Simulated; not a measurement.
# The hydrogen interstitial H_i (8-fold void) in SiO2 (P3_221) at charge +1

Wanted: the geometry of H_i (8-fold void) at charge +1 in SiO2 (P3_221), and the states that it brings. We take a cell of 72 host atoms with 1 H put in.

Program: an electronic-structure code. Level of theory: plane-wave PAW DFT, PBE; relaxation and single points of a defect supercell at fixed charge in a uniform background. Results are calculated unless marked as measured.

## 1. Set-up

The cell holds 73 atoms: 24 Si, 48 O and 1 H. Its edges and angles: a = 10.042 Å, b = 10.042 Å, c = 11.019 Å, α = 90.0°, β = 90.0°, γ = 120.0°. It derives from SiO2 (space group P3_221). Nearest the centre at fractional (1.000, 0.174, 0.417): H73 at 0.00 Å, O15 at 2.35 Å, O45 at 2.35 Å, O59 at 2.35 Å, O7 at 2.35 Å, O53 at 2.38 Å, O4 at 2.38 Å, Si11 at 2.49 Å. The cell carries charge +1.

The host's dielectric constants go in as inputs: (2.49, 2.49, 2.52) for the electrons alone, (4.63, 4.63, 4.85) with the ions, from a response run on this crystal (DFPT, PBEsol) at that run's own cell.

The cell's shortest repeat is 10.0 Å.

## 2. Geometry, PBE

Random displacements of about 0.05 Å break the site symmetry at the start, so that the relaxation can reach a distorted minimum if there is one. Forces are taken at the zone centre alone. The cell holds 1 electron fewer than the neutral one, with a uniform background that keeps it neutral on the whole.

File qp1.relax_smeared/input.yaml:

```yaml
crystal:
  lattice:
    - [10.04163817, 0.0, 0.0]
    - [-5.02081909, 8.69631375, 0.0]
    - [0.0, 0.0, 11.01854852]
  atoms:
    - { symbol: Si, position: [0.0, 0.23823734, 0.16666667] }
    - { symbol: Si, position: [0.26176266, 0.26176266, 0.0] }
    - { symbol: Si, position: [0.23823734, 0.0, 0.33333333] }
    - { symbol: O, position: [0.07929005, 0.3720686, 0.26942524] }
    - { symbol: O, position: [0.29277855, 0.42070995, 0.43609191] }
    - { symbol: O, position: [0.1279314, 0.20722145, 0.10275858] }
    - { symbol: O, position: [0.20722145, 0.1279314, 0.39724142] }
    - { symbol: O, position: [0.42070995, 0.29277855, 0.06390809] }
    - { symbol: O, position: [0.3720686, 0.07929005, 0.23057476] }
    - { symbol: Si, position: [0.0, 0.23823734, 0.66666667] }
    - { symbol: Si, position: [0.26176266, 0.26176266, 0.5] }
    - { symbol: Si, position: [0.23823734, 0.0, 0.83333333] }
    - { symbol: O, position: [0.07929005, 0.3720686, 0.76942524] }
    - { symbol: O, position: [0.29277855, 0.42070995, 0.93609191] }
    - { symbol: O, position: [0.1279314, 0.20722145, 0.60275858] }
    - { symbol: O, position: [0.20722145, 0.1279314, 0.89724142] }
    - { symbol: O, position: [0.42070995, 0.29277855, 0.56390809] }
    - { symbol: O, position: [0.3720686, 0.07929005, 0.73057476] }
    - { symbol: Si, position: [0.0, 0.73823734, 0.16666667] }
    - { symbol: Si, position: [0.26176266, 0.76176266, 0.0] }
    - { symbol: Si, position: [0.23823734, 0.5, 0.33333333] }
    - { symbol: O, position: [0.07929005, 0.8720686, 0.26942524] }
    - { symbol: O, position: [0.29277855, 0.92070995, 0.43609191] }
    - { symbol: O, position: [0.1279314, 0.70722145, 0.10275858] }
    - { symbol: O, position: [0.20722145, 0.6279314, 0.39724142] }
    - { symbol: O, position: [0.42070995, 0.79277855, 0.06390809] }
    - { symbol: O, position: [0.3720686, 0.57929005, 0.23057476] }
    - { symbol: Si, position: [0.0, 0.73823734, 0.66666667] }
    - { symbol: Si, position: [0.26176266, 0.76176266, 0.5] }
    - { symbol: Si, position: [0.23823734, 0.5, 0.83333333] }
    - { symbol: O, position: [0.07929005, 0.8720686, 0.76942524] }
    - { symbol: O, position: [0.29277855, 0.92070995, 0.93609191] }
    - { symbol: O, position: [0.1279314, 0.70722145, 0.60275858] }
    - { symbol: O, position: [0.20722145, 0.6279314, 0.89724142] }
    - { symbol: O, position: [0.42070995, 0.79277855, 0.56390809] }
    - { symbol: O, position: [0.3720686, 0.57929005, 0.73057476] }
    - { symbol: Si, position: [0.5, 0.23823734, 0.16666667] }
    - { symbol: Si, position: [0.76176266, 0.26176266, 0.0] }
    - { symbol: Si, position: [0.73823734, 0.0, 0.33333333] }
    - { symbol: O, position: [0.57929005, 0.3720686, 0.26942524] }
    - { symbol: O, position: [0.79277855, 0.42070995, 0.43609191] }
    - { symbol: O, position: [0.6279314, 0.20722145, 0.10275858] }
    - { symbol: O, position: [0.70722145, 0.1279314, 0.39724142] }
    - { symbol: O, position: [0.92070995, 0.29277855, 0.06390809] }
    - { symbol: O, position: [0.8720686, 0.07929005, 0.23057476] }
    - { symbol: Si, position: [0.5, 0.23823734, 0.66666667] }
    - { symbol: Si, position: [0.76176266, 0.26176266, 0.5] }
    - { symbol: Si, position: [0.73823734, 0.0, 0.83333333] }
    - { symbol: O, position: [0.57929005, 0.3720686, 0.76942524] }
    - { symbol: O, position: [0.79277855, 0.42070995, 0.93609191] }
    - { symbol: O, position: [0.6279314, 0.20722145, 0.60275858] }
    - { symbol: O, position: [0.70722145, 0.1279314, 0.89724142] }
    - { symbol: O, position: [0.92070995, 0.29277855, 0.56390809] }
    - { symbol: O, position: [0.8720686, 0.07929005, 0.73057476] }
    - { symbol: Si, position: [0.5, 0.73823734, 0.16666667] }
    - { symbol: Si, position: [0.76176266, 0.76176266, 0.0] }
    - { symbol: Si, position: [0.73823734, 0.5, 0.33333333] }
    - { symbol: O, position: [0.57929005, 0.8720686, 0.26942524] }
    - { symbol: O, position: [0.79277855, 0.92070995, 0.43609191] }
    - { symbol: O, position: [0.6279314, 0.70722145, 0.10275858] }
    - { symbol: O, position: [0.70722145, 0.6279314, 0.39724142] }
    - { symbol: O, position: [0.92070995, 0.79277855, 0.06390809] }
    - { symbol: O, position: [0.8720686, 0.57929005, 0.23057476] }
    - { symbol: Si, position: [0.5, 0.73823734, 0.66666667] }
    - { symbol: Si, position: [0.76176266, 0.76176266, 0.5] }
    - { symbol: Si, position: [0.73823734, 0.5, 0.83333333] }
    - { symbol: O, position: [0.57929005, 0.8720686, 0.76942524] }
    - { symbol: O, position: [0.79277855, 0.92070995, 0.93609191] }
    - { symbol: O, position: [0.6279314, 0.70722145, 0.60275858] }
    - { symbol: O, position: [0.70722145, 0.6279314, 0.89724142] }
    - { symbol: O, position: [0.92070995, 0.79277855, 0.56390809] }
    - { symbol: O, position: [0.8720686, 0.57929005, 0.73057476] }
    - { symbol: H, position: [1.0, 0.173757, 0.416667] }
  host:
    repeats: [2, 2, 2]
    atoms:
      - { symbol: Si, position: [0.0, 0.47647467, 0.33333333] }
      - { symbol: Si, position: [0.52352533, 0.52352533, 0.0] }
      # ... 7 more atoms of the perfect host
total_charge: 1
basis:
  ecutwfc: 420
  xc_grid: 2
hamiltonian:
  xc: pbe
  pseudopotentials: { kind: paw, paw: { folder: soft_1 } }
kpoints:
  mp_grid: { grid: [1, 1, 1] }
scf:
  occupations: { method: fermi_dirac, width: 0.01 }
  max_iter: 80
output:
  forces: true
  charged_corrections:
    epsilon: [2.49, 2.49, 2.52]
    static_epsilon: [4.63, 4.63, 4.85]
    defect_position: [1.0, 0.173757, 0.416667]
relax:
  f_tol: 0.01
  max_steps: 80
  random_displacement: { amplitude: 0.05, seed: 1086 }
checkpoint:
  write: "../qp1.relax_smeared.run"
  compress: false
  write_wavefunctions: true
  write_every: 100000
```

Command:

```sh
dft run input.yaml --threads 4 --pin off --max-ram 7536MiB --backend cpu --events-out ev --progress --plain --runs-dir out
```

Numbers of over 12 decimals in the logs are rounded to 6 here.

The log of the run:

```text
[... repeated set-up lines and file paths are left out, and long positions are rounded to six places ...]
Engine: dft, aarch64-unknown-linux-gnu
Pseudopotentials: kind: paw
Pseudopotential: Si, paw, valence charge 4, recommended cutoff 420 eV (normal), soft_1/Si.paw
Pseudopotential: O, paw, valence charge 6, recommended cutoff 420 eV (normal), soft_1/O.paw
Pseudopotential: H, paw, valence charge 1, recommended cutoff 420 eV (normal), soft_1/H.paw
Functional definition: PBE
  parameter kappa = 0.804
  parameter beta = 0.066725
  exchange = pbe_x(kappa = kappa, mu = beta*pi^2/3)
  correlation = pbe_c(beta = beta)
Crystal: 73 atoms, lattice volume = 962.197 Å³
Basis set: ecut = 420 eV, 18793 PW (Γ), exchange–correlation on 144×144×150 points (8 copies of the dense FFT grid, shifted against one another)
Bands: 265, of which v1, the nominal top of the filled ones, is band 192 counted from 1 (191 counted from 0)
Symmetry: 1 space group operations
k-points: 1
Non-local potential: Si, projectors of the file, l = 0: 2, l = 1: 2, l = 2: 1
Non-local potential: O, projectors of the file, l = 0: 2, l = 1: 2, l = 2: 1
Non-local potential: H, projectors of the file, l = 0: 2, l = 1: 1
PAW form: soft (Blöchl's): semilocal exchange-correlation on the pseudo side does not see the compensation charge
PAW one-centre angular grid: Si, 110 points (default); XC on 64 Gauss nodes
PAW one-centre angular grid: O, 110 points (default); XC on 64 Gauss nodes
PAW one-centre angular grid: H, 110 points (default); XC on 64 Gauss nodes
Initial density: superposition of atomic densities (chi_scale 0.1, normalization cell), built separately for each of the 2 bonded fragments (scf.initial_density.interfragment_charge_transfer: auto; true builds it for the cell as a whole; [...]
Initial wavefunctions: pseudopotential atomic-orbital guess
Functional: x = pbe(κ = 0.804, μ = 0.219515), c = pbe(β = 0.066725)
SCF iter   1: F=—  HF=-42636.774997 eV  |F-HF|=—  |Δ(HF+E_count)|=         —  Δρ=1.35e-1  dr2=1.62e2  ethr=3.10e-3  ⟨swp⟩=6.0  Hψ=1181  notcnv=0  defer=33
preconditioner: auto → Resta (q_TF=auto, 2.341 Å⁻¹)  ε∞=2.7  [insulator: Δε(μ)=4.670 eV  Ē_g=17.807 eV  σ=0.010 eV  W_gap=1.00  n_scr=212 (ndim 8)  ℏωp=23.5 eV  f_vac=0.013  D(μ)=0.00/eV (n_scr^D=0)  ε∞_Penn≈2.7]
SCF iter   2: F=—  HF=-42591.902089 eV  |F-HF|=—  |Δ(HF+E_count)|=    4.49e1  Δρ=4.47e-2  dr2=8.06e0  ethr=3.10e-3  ⟨swp⟩=4.0  Hψ=643  notcnv=0  defer=66
SCF iter   3: F=—  HF=-42591.259017 eV  |F-HF|=—  |Δ(HF+E_count)|=   6.43e-1  Δρ=2.19e-2  dr2=2.52e0  ethr=2.10e-3  ⟨swp⟩=2.0  Hψ=312  notcnv=0  defer=66
SCF iter   4: F=—  HF=-42591.386226 eV  |F-HF|=—  |Δ(HF+E_count)|=   1.27e-1  Δρ=3.63e-3  dr2=1.13e-1  ethr=6.57e-4  ⟨swp⟩=4.0  Hψ=401  notcnv=0  defer=66
SCF iter   5: F=—  HF=-42591.407994 eV  |F-HF|=—  |Δ(HF+E_count)|=   2.18e-2  Δρ=2.57e-3  dr2=5.66e-2  ethr=2.95e-5  ⟨swp⟩=3.0  Hψ=404  notcnv=0  defer=66
SCF iter   6: F=—  HF=-42591.408584 eV  |F-HF|=—  |Δ(HF+E_count)|=   5.90e-4  Δρ=1.06e-3  dr2=9.07e-3  ethr=1.47e-5  ⟨swp⟩=2.0  Hψ=429  notcnv=0  defer=66
SCF iter   7: F=—  HF=-42591.410540 eV  |F-HF|=—  |Δ(HF+E_count)|=   1.96e-3  Δρ=5.17e-4  dr2=2.44e-3  ethr=2.36e-6  ⟨swp⟩=2.0  Hψ=395  notcnv=0  defer=66
SCF iter   8: F=—  HF=-42591.410312 eV  |F-HF|=—  |Δ(HF+E_count)|=   2.28e-4  Δρ=1.05e-4  dr2=1.30e-4  ethr=6.35e-7  ⟨swp⟩=2.0  Hψ=395  notcnv=0  defer=66
SCF iter   9: F=—  HF=-42591.410388 eV  |F-HF|=—  |Δ(HF+E_count)|=   7.62e-5  Δρ=4.97e-5  dr2=2.60e-5  ethr=3.40e-8  ⟨swp⟩=2.0  Hψ=360  notcnv=0  defer=66
SCF iter  10: F=-42591.410400 eV  HF=-42591.410398 eV  |F-HF|=1.77e-6  |Δ(HF+E_count)|=   9.97e-6  Δρ=1.50e-5  dr2=1.99e-6  ethr=6.51e-10  ⟨swp⟩=3.0  Hψ=998  notcnv=0
SCF 1 converged in 10 iterations: F = -42591.410400 eV  dr2 = 1.99e-6
  greatest PAW one-centre occupation: 0.863 electrons in one spin orbital (limit 2), on the O atom at site 26 (counted from 0), in its partial waves of l = 0
relax step   1: F+E_penalty+E_count = -42591.41039992 eV  Δ(F+E_penalty+E_count) = +0.000e0 eV  max|allowed force component| = 3.951e0 eV/Å  Δτ_max = 0.0000 Å  (10 SCF iters, dr2 threshold 2.50e-6 eV, accepted)
[... the SCF cycles and remarks between the steps are left out from here to the last step ...]
relax step   2: F+E_penalty+E_count = -42593.18869458 eV  Δ(F+E_penalty+E_count) = -1.778e0 eV  max|allowed force component| = 2.518e0 eV/Å  Δτ_max = 0.1948 Å  (6 SCF iters, dr2 threshold 1.00e-4 eV, accepted)
relax step   3: F+E_penalty+E_count = -42594.39908902 eV  Δ(F+E_penalty+E_count) = -1.210e0 eV  max|allowed force component| = 1.064e0 eV/Å  Δτ_max = 0.1951 Å  (6 SCF iters, dr2 threshold 1.00e-4 eV, accepted)
relax step   4: F+E_penalty+E_count = -42594.84109658 eV  Δ(F+E_penalty+E_count) = -4.420e-1 eV  max|allowed force component| = 1.535e0 eV/Å  Δτ_max = 0.1920 Å  (6 SCF iters, dr2 threshold 1.00e-4 eV, accepted)
relax step   5: F+E_penalty+E_count = -42595.42294759 eV  Δ(F+E_penalty+E_count) = -5.819e-1 eV  max|allowed force component| = 2.016e0 eV/Å  Δτ_max = 0.1953 Å  (6 SCF iters, dr2 threshold 1.00e-4 eV, accepted)
relax step   6: F+E_penalty+E_count = -42596.26301333 eV  Δ(F+E_penalty+E_count) = -8.401e-1 eV  max|allowed force component| = 2.486e0 eV/Å  Δτ_max = 0.1949 Å  (6 SCF iters, dr2 threshold 1.00e-4 eV, accepted)
relax step   7: F+E_penalty+E_count = -42597.11678798 eV  Δ(F+E_penalty+E_count) = -8.538e-1 eV  max|allowed force component| = 2.029e0 eV/Å  Δτ_max = 0.1944 Å  (6 SCF iters, dr2 threshold 1.00e-4 eV, accepted)
relax step   8: F+E_penalty+E_count = -42596.78110017 eV  Δ(F+E_penalty+E_count) = +3.357e-1 eV  max|allowed force component| = 7.750e0 eV/Å  Δτ_max = 0.1949 Å  (6 SCF iters, dr2 threshold 1.00e-4 eV, rejected (line search))
relax step   9: F+E_penalty+E_count = -42597.48564161 eV  Δ(F+E_penalty+E_count) = -3.689e-1 eV  max|allowed force component| = 1.166e0 eV/Å  Δτ_max = 0.0948 Å  (8 SCF iters, accepted)
relax step  10: F+E_penalty+E_count = -42597.62862544 eV  Δ(F+E_penalty+E_count) = -1.430e-1 eV  max|allowed force component| = 9.807e-1 eV/Å  Δτ_max = 0.0972 Å  (5 SCF iters, dr2 threshold 1.00e-4 eV, accepted)
relax step  11: F+E_penalty+E_count = -42597.72302074 eV  Δ(F+E_penalty+E_count) = -9.440e-2 eV  max|allowed force component| = 2.621e-1 eV/Å  Δτ_max = 0.1468 Å  (5 SCF iters, dr2 threshold 1.00e-4 eV, accepted)
relax step  12: F+E_penalty+E_count = -42597.81822985 eV  Δ(F+E_penalty+E_count) = -9.521e-2 eV  max|allowed force component| = 2.714e-1 eV/Å  Δτ_max = 0.2000 Å  (7 SCF iters, dr2 threshold 4.91e-6 eV, accepted)
relax step  13: F+E_penalty+E_count = -42597.88521886 eV  Δ(F+E_penalty+E_count) = -6.699e-2 eV  max|allowed force component| = 1.876e-1 eV/Å  Δτ_max = 0.2000 Å  (7 SCF iters, dr2 threshold 5.26e-6 eV, accepted)
relax step  14: F+E_penalty+E_count = -42597.91845261 eV  Δ(F+E_penalty+E_count) = -3.323e-2 eV  max|allowed force component| = 2.014e-1 eV/Å  Δτ_max = 0.2000 Å  (5 SCF iters, dr2 threshold 1.68e-5 eV, accepted)
relax step  15: F+E_penalty+E_count = -42597.94153772 eV  Δ(F+E_penalty+E_count) = -2.309e-2 eV  max|allowed force component| = 6.158e-1 eV/Å  Δτ_max = 0.1949 Å  (5 SCF iters, dr2 threshold 1.94e-5 eV, accepted)
relax step  16: F+E_penalty+E_count = -42597.97510839 eV  Δ(F+E_penalty+E_count) = -3.357e-2 eV  max|allowed force component| = 2.557e-1 eV/Å  Δτ_max = 0.1345 Å  (6 SCF iters, dr2 threshold 1.00e-4 eV, accepted)
relax step  17: F+E_penalty+E_count = -42597.97780398 eV  Δ(F+E_penalty+E_count) = -2.696e-3 eV  max|allowed force component| = 1.957e-1 eV/Å  Δτ_max = 0.0274 Å  (5 SCF iters, dr2 threshold 1.13e-5 eV, accepted)
relax step  18: F+E_penalty+E_count = -42597.98171036 eV  Δ(F+E_penalty+E_count) = -3.906e-3 eV  max|allowed force component| = 3.230e-2 eV/Å  Δτ_max = 0.0231 Å  (5 SCF iters, dr2 threshold 6.60e-6 eV, accepted)
relax step  19: F+E_penalty+E_count = -42597.98206042 eV  Δ(F+E_penalty+E_count) = -3.501e-4 eV  max|allowed force component| = 2.220e-2 eV/Å  Δτ_max = 0.0152 Å  (6 SCF iters, accepted)
relax step  20: F+E_penalty+E_count = -42597.98228743 eV  Δ(F+E_penalty+E_count) = -2.270e-4 eV  max|allowed force component| = 5.847e-2 eV/Å  Δτ_max = 0.0143 Å  (7 SCF iters, accepted)
relax step  21: F+E_penalty+E_count = -42597.98247181 eV  Δ(F+E_penalty+E_count) = -1.844e-4 eV  max|allowed force component| = 8.535e-3 eV/Å  Δτ_max = 0.0031 Å  (4 SCF iters, dr2 threshold 1.62e-6 eV, accepted)
iter 1 solved again at ethr=2.13e-10 eV; its pass at ethr=3.10e-3 eV (dr2=8.17e-7 eV) is discarded
SCF iter   1: F=—  HF=-42597.982559 eV  |F-HF|=—  |Δ(HF+E_count)|=         —  Δρ=1.23e-5  dr2=8.18e-7  ethr=2.13e-10  ⟨swp⟩=1.0  Hψ=736  notcnv=0  defer=67
SCF iter   2: F=—  HF=-42597.982472 eV  |F-HF|=—  |Δ(HF+E_count)|=   8.75e-5  Δρ=6.42e-6  dr2=2.88e-7  ethr=2.13e-10  ⟨swp⟩=2.0  Hψ=390  notcnv=0  defer=67
SCF iter   3: F=-42597.982472 eV  HF=-42597.982472 eV  |F-HF|=4.27e-9  |Δ(HF+E_count)|=   1.54e-7  Δρ=2.05e-6  dr2=3.38e-8  ethr=2.60e-11  ⟨swp⟩=3.0  Hψ=953  notcnv=0
SCF 22 converged in 3 iterations: F = -42597.982472 eV  dr2 = 3.38e-8
relax step  22: F+E_penalty+E_count = -42597.98247190 eV  Δ(F+E_penalty+E_count) = -9.441e-8 eV  max|allowed force component| = 8.603e-3 eV/Å  Δτ_max = 0.0000 Å  (3 SCF iters, accepted)
NSCF: frozen V_eff on 1 k-points
the band table was solved once a step of the walk had ended and its energy, with any forces and stress, was formed, with the checks that follow a solve (1312 applications of the Hamiltonian). They found nothing against the state; [...]
SCF converged after 3 iterations
Free energy (F): -42597.982472 eV
Harris-Foulkes:  -42597.982472 eV  (|F-HF|=4.27e-9)
Internal energy: -42597.982472 eV  (E = F + TS)
E sigma→0 (E₀):  -42597.982472 eV
Fermi energy:    4.807229 eV
--- Per-component energies (eV) ---
  E_band       = -1848.366107
  E_kinetic    = 9306.364532
  E_local      = -24293.352947  (includes V_loc(G=0)·N_el)
  E_nonlocal   = 3031.326638
  E_hartree    = 8929.081675
  E_xc         = -4814.843755
  E_vxc        = -5563.152145  (∫ρ·V_xc dr)
  E_paw        = -20142.862870  (= ΣΔE_a)
  E_vpaw       = -2187.758374  (= ΣTr[D̂ρ^β])
  E_aug_tail   = 0.039172  (compensation charges beyond the density's cutoff)
  E_ewald      = -14613.734918
  E_smearing   = -0.000000  (= −TS)
  E_closure    = -0.000000  (closes the sum)
  E_deformation_potential = 11.224877  (in the stress; not in F)
  Σ components = -42597.982472   (vs F -42597.982472, Δ=0.00e0)
--- Forces (eV/Å), atoms counted from 1 ---
  atom   1  Si     0.00059595     0.00119087    -0.00088524
  atom   2  Si     0.00004156     0.00020188    -0.00004254
  [... 1 atom left out ...]
  atom   4  O     -0.00050139    -0.00100486     0.00010753
  atom   5  O     -0.00150580     0.00040440    -0.00039520
  [... 1 atom left out ...]
  atom   7  O     -0.00038699     0.00091356    -0.00180224
  [... 3 atoms left out ...]
  atom  11  Si     0.00552822     0.00180063    -0.00297577
  [... 3 atoms left out ...]
  atom  15  O     -0.00051978    -0.00860309     0.00115274
  [... 23 atoms left out ...]
  atom  39  Si    -0.00000010     0.00072753    -0.00057412
  [... 5 atoms left out ...]
  atom  45  O     -0.00050522    -0.00063683    -0.00022145
  [... 7 atoms left out ...]
  atom  53  O      0.00129361    -0.00133176     0.00015689
  [... 5 atoms left out ...]
  atom  59  O     -0.00053782    -0.00053896    -0.00089194
  [... 13 atoms left out ...]
  atom  73  H     -0.00366033     0.00488583     0.00387711
  max |Σ_I F_I| component: 2.15e-5 eV/Å
--- Charged-cell corrections in eV (Makov–Payne, q = +1.000 e, ε = [4.630, 4.630, 4.850]) ---
  F (periodic)     = -42597.982472  (uncorrected; the corrections below are reported, never added to it)
  E_corr1          = +0.440601  (monopole, q²α_M/2ε̄L, of the cell on which ε is isotropic)
  F Makov-Payne    = -42597.541871  (F + E_corr1; no measured alignment; for a localised charge, not one spread in a band: unchecked)
  no potential alignment in this run, which stands beside a crystal: run the host's input off dft write-host-input, and read the two finished runs by dft place-levels (neither reads a slab, a wire or a sheet, whose cell leaves a vacuum)
--- Band table (eV) ---
  k-point 0: bands = ["-18.4726", "-17.1496", "-16.9606", "-16.8187", [... 257 left out ...] "13.5310", "13.5902", "13.6179", "13.6425"]
--- Relaxed structure (22 steps of the walk, 21 accepted, 0 SCFs on fresh bases) ---
  F+E_penalty+E_count = -42597.98247190 eV   max|allowed force component| = 8.603e-3 eV/Å
  atoms:
    - { symbol: Si, position: [-0.001006, 0.243538, 0.159728] }
    - { symbol: Si, position: [0.265330, 0.264528, 0.002754] }
    [... 1 atom left out ...]
    - { symbol: O, position: [0.073772, 0.374832, 0.265245] }
    - { symbol: O, position: [0.263881, 0.409992, 0.446468] }
    [... 1 atom left out ...]
    - { symbol: O, position: [0.210599, 0.127828, 0.386521] }
    [... 3 atoms left out ...]
    - { symbol: Si, position: [0.256140, 0.254512, 0.490767] }
    [... 3 atoms left out ...]
    - { symbol: O, position: [0.093376, 0.162936, 0.587378] }
    [... 23 atoms left out ...]
    - { symbol: Si, position: [0.733579, 0.005238, 0.324369] }
    [... 5 atoms left out ...]
    - { symbol: O, position: [0.864064, 0.085292, 0.219735] }
    [... 7 atoms left out ...]
    - { symbol: O, position: [0.909347, 0.282643, 0.562763] }
    [... 5 atoms left out ...]
    - { symbol: O, position: [0.797756, 0.933855, 0.427489] }
    [... 13 atoms left out ...]
    - { symbol: H, position: [1.037177, 0.046704, 0.580950] }
```

The job ended after 2 min (4 threads of Arm Neoverse V1, shared host; peak memory 1.1 GiB; 7.5 min of CPU time).

(Part 1 of 2 ends here.)

[Logs are printed without paths, hosts, clocks, repeated set-up lines and the standing remarks that a program may print on its own settings, such as how far it seeks lower states.]

[Hosts, paths, dates, database ids (printed as entryN), source tags and the programs' standing remarks are cut or masked in the printed files.]

[A defect's name tells the site on which it was built; relaxed atoms can leave that site.]

[For some hosts the program warned that the k-mesh of the response run may be too coarse for force constants and the static dielectric constant; such warnings are not shown here.]
